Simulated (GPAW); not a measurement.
# Bulk plasmon energy and dispersion of zinc-blende AlN from its valence-electron density and dielectric constant

In the low-loss region of an electron energy-loss spectrum, the bulk plasmon is usually the strongest peak after the zero-loss peak, and microscopists use its position to tell phases and compositions apart. For the cubic, metastable form of AlN, can that position be found from a count of valence electrons and one dielectric constant, and how does it move with momentum transfer? The first attempt at the dispersion below contains an error, which is found and corrected further on.

| quantity | symbol | value | unit | origin |
| --- | --- | --- | --- | --- |
| volume of the cell | V | 20.83 | Å³ | from the cell |
| valence electrons in the cell: 1 Al × 3 + 1 N × 5 | N | 8 | – | counted from the periodic table |
| origin of the cell | cell | relaxed in a database (semilocal DFT) | – | structure |
| k-point mesh of the calculation | k | 14×14×14 | – | setting of the run |
| cutoff for local fields | E_LF | 60 | eV | setting of the run |
| broadening | η | 0.1 | eV | setting of the run |
| smallest momentum transfer computed | q_1 | 0.178 | 1/Å | set by the mesh and the cell |
| static electronic dielectric constant along q, RPA with local fields | ε_∞ | 4.421 | – | computed [1] |
| highest computed band above the Fermi level | E_top | 30.0 | eV | computed [2] |
| width of the computed loss peak at six tenths of its height | w | 3.6 | eV | computed [2] |

[1] Computed: GPAW 26.7.0, DFT, PBE, plane-wave PAW (GPAW data sets), scalar-relativistic, linear-response TDDFT, optical limit.

[2] Computed: GPAW 26.7.0, DFT, PBE, plane-wave PAW (GPAW data sets), scalar-relativistic, linear-response TDDFT, finite momentum transfer.

Constants: ħ^2/2m_0 = 3.81 eV Å²; e^2/4πε_0 = 14.4 eV Å; a_B = 0.52918 Å.

The starting structures of one or more of the runs came from the Materials Project.

## Free electrons

If all valence electrons shift together against the ions, the surface charge pulls them back and they oscillate at ω_p. The dielectric function is then

ε(ω) = 1 − ω_p²/ω²

and the loss function −Im(1/ε) peaks where ε = 0, at ω = ω_p. The electron density is

n = N/V = 8 / 20.83 Å³ = 0.3841 Å⁻³

The plasma energy follows from

(ħω_p)² = 8πn · (e²/4πε₀) · (ħ²/2m₀)

With 8πn = 9.653 Å⁻³,

ħω_p = √(9.653 Å⁻³ × 14.4 eV Å × 3.81 eV Å²) = 23.01 eV

The density parameter places this electron gas among others:

r_s = (3/4πn)^(1/3) / a_B = (0.6215 Å³)^(1/3) / 0.52918 Å = 1.61

This is denser than the electron gas of the usual simple metals.

## Bound electrons

AlN is an insulator, so its electrons also feel a restoring force from their bonds. The simplest model gives all of them one resonance energy E_P, the Penn gap:

ε(E) = 1 + (ħω_p)² / (E_P² − E²)

At E = 0 this must equal ε∞, which fixes

E_P = ħω_p / √(ε∞ − 1) = 23.01 eV / √(4.421 − 1) = 12.44 eV

This is an average excitation energy, not the band gap. The zero of ε now lies at

E_pl(0) = √((ħω_p)² + E_P²) = √(23.01² + 12.44²) eV = 26.16 eV

## Dispersion, first attempt

The Fermi wavenumber and Fermi energy of the equivalent electron gas are

k_F = (3π²n)^(1/3) = (3π² × 0.3841 Å⁻³)^(1/3) = 2.249 Å⁻¹

E_F = (ħ²/2m₀) k_F² = 3.81 eV Å² × (2.249 Å⁻¹)² = 19.27 eV

For small q the Lindhard function gives

ω² = ω_p² + (3/5) v_F² q²

The plasmon energy therefore rises as q². The coefficient 3E_F/(5ħω_p) multiplies ħ²q²/2m₀, the kinetic energy of a free electron with wavenumber q. By convention α is referred to ħ²q²/m₀, which is twice as large, so the coefficient is halved:

α = 3E_F/(10ħω_p) = 3 × 19.27 / (10 × 23.01) = 0.251

## A check against the unexpanded root

Squaring ħω_p + α ħ²q²/m₀ should return the Lindhard result to order q². The added term is

2α ħω_p · ħ²q²/m₀ = (3/5) E_F ħ²q²/m₀

The Lindhard expression, with v_F² = 2E_F/m₀, requires

(3/5) ħ²v_F²q² = (6/5) E_F ħ²q²/m₀

Half of the shift is missing. The fault is the halving: the coefficient 3E_F/(5ħω_p) belongs to ħ²q²/m₀ from the start. Expanding the root gives a frequency shift 3v_F²q²/(10ω_p), and the factor 2 in v_F² = 2E_F/m₀ turns the 10 into a 5. The correct value is

α = 3E_F/(5ħω_p) = 3 × 19.27 / (5 × 23.01) = 0.502

## The plasmon at finite momentum transfer

The free-electron coefficient is carried over to the bound electrons, a further approximation:

E_pl(q) = E_pl(0) + α ħ²q²/m₀

Here α ħ²/m₀ = 0.502 × 2 × 3.81 eV Å² = 3.825 eV Å². At the smallest computed momentum transfer,

E_pl(q₁) = 26.16 eV + 3.825 eV Å² × (0.178 Å⁻¹)² = 26.28 eV

In the electron gas the mode decays into electron-hole pairs beyond roughly

q_c ≈ ω_p/v_F = 23.01 eV / (2 × 3.81 eV Å² × 2.249 Å⁻¹) = 1.34 Å⁻¹

At q_c the term (3/5)v_F²q² has grown to three fifths of ω_p². It is no longer a small correction, so the small-q expansion cannot be relied on there.

| step | symbol | value | unit |
| --- | --- | --- | --- |
| valence-electron density | n | 0.3841 | 1/Å³ |
| free-electron plasma energy | ħω_p | 23.01 | eV |
| density parameter | r_s | 1.61 | – |
| Fermi wavenumber | k_F | 2.249 | 1/Å |
| Fermi energy | E_F | 19.27 | eV |
| Penn gap | E_P | 12.44 | eV |
| plasmon energy at q = 0 | E_pl(0) | 26.16 | eV |
| dispersion coefficient | α | 0.502 | – |
| critical wavenumber | q_c | 1.34 | 1/Å |
| plasmon energy at the smallest q | E_pl(q_1) | 26.28 | eV |

## Comparison with the full response

The reference is a computed spectrum, not a measurement: the loss function in the random-phase approximation (RPA) on PBE bands, with local fields, taken at q₁. Its maximum was read after Gaussian smoothing.

| quantity | by hand | reference | unit | hand value less reference |
| --- | --- | --- | --- | --- |
| plasmon energy at the smallest q, against the maximum of the smoothed loss function (RPA with local fields) | 26.28 | 21.6 (a) | eV | +4.68 (+22 %) |
| free-electron value alone | 23.01 | 21.6 (a) | eV | +1.4 (+6.5 %) |

(a) Full calculation, as in [2].

The bound-electron estimate is 4.68 eV too high. That exceeds the 3.6 eV width of the peak, so uncertainty in locating the maximum cannot explain it.

Nor can the dielectric constant. The model can be written

E_pl(0) = ħω_p √(ε∞/(ε∞ − 1))

and even an infinite ε∞ would only bring it down to ħω_p, still above the reference. The band sum is no help either: the transitions missing above its upper end would lower the computed peak slightly and widen the gap.

The likely cause is the single resonance. A transition below the plasmon energy makes ε more negative there and pushes the zero up; a transition above it adds a positive term and pulls the zero down. The model puts all the strength at E_P, on the side that pushes up.

The nitrogen 2s electrons, a quarter of the total, are bound much more deeply than the 2p electrons, and much of their strength plausibly lies near or above the peak. At fixed ε∞ the estimate varies as √n, so leaving them out entirely would lower it by about 13 %, or between 3 and 4 eV. That is most of the miss, though the assignment to the 2s electrons is argued here, not shown.

The free-electron value is only 1.4 eV too high, comparable with the uncertainty in placing so broad a maximum. If the explanation above is right, it comes close because two omissions largely cancel: it ignores both the binding that raises the plasmon and the high-lying transitions that lower it.

The dispersion remains untested. At q₁ the predicted shift is only 0.12 eV, far less than the width of the peak. The same calculation also covered larger momentum transfers, still below q_c, where the predicted shift is larger, but those spectra are left out of this comparison. A test would have to follow the maximum from q₁ through them. Exchange and correlation beyond the RPA, which the formula for α leaves out, lower the coefficient in real solids.

## What the miss says about AlN

The full calculation puts the plasmon at 21.6 eV at q₁. How it moves with momentum transfer is answered here by the model alone: the quadratic rise and its coefficient are predictions, not checked against the spectra at larger q. The simple estimate finds the region of the spectrum but cannot identify a phase, especially as the cubic and wurtzite forms have nearly the same density. Its failure suggests that the eight valence electrons of AlN do not respond as one group: the bonding electrons carry most of the oscillation, while the deep nitrogen 2s shell acts partly as a polarizable background that screens it.

Wall times in the study that this comes from, which may hold more runs than are used here (GPAW, PBE, AlN, 2 atoms, cutoff 500 eV), all on 1 thread of Arm Neoverse V2, shared host:

| run | k-mesh | local-field cutoff | wall time |
| --- | --- | --- | --- |
| SCF | 9×9×9 | – | 3 s |
| states at fixed density | 14×14×14 | – | 12 s |
| dielectric function | 14×14×14 | 60 eV | 2.8 s |
| loss spectrum | 14×14×14 | 60 eV | 8.8 s |

Each time is that of one step. Some steps read the files of earlier runs, which need not all be listed here.
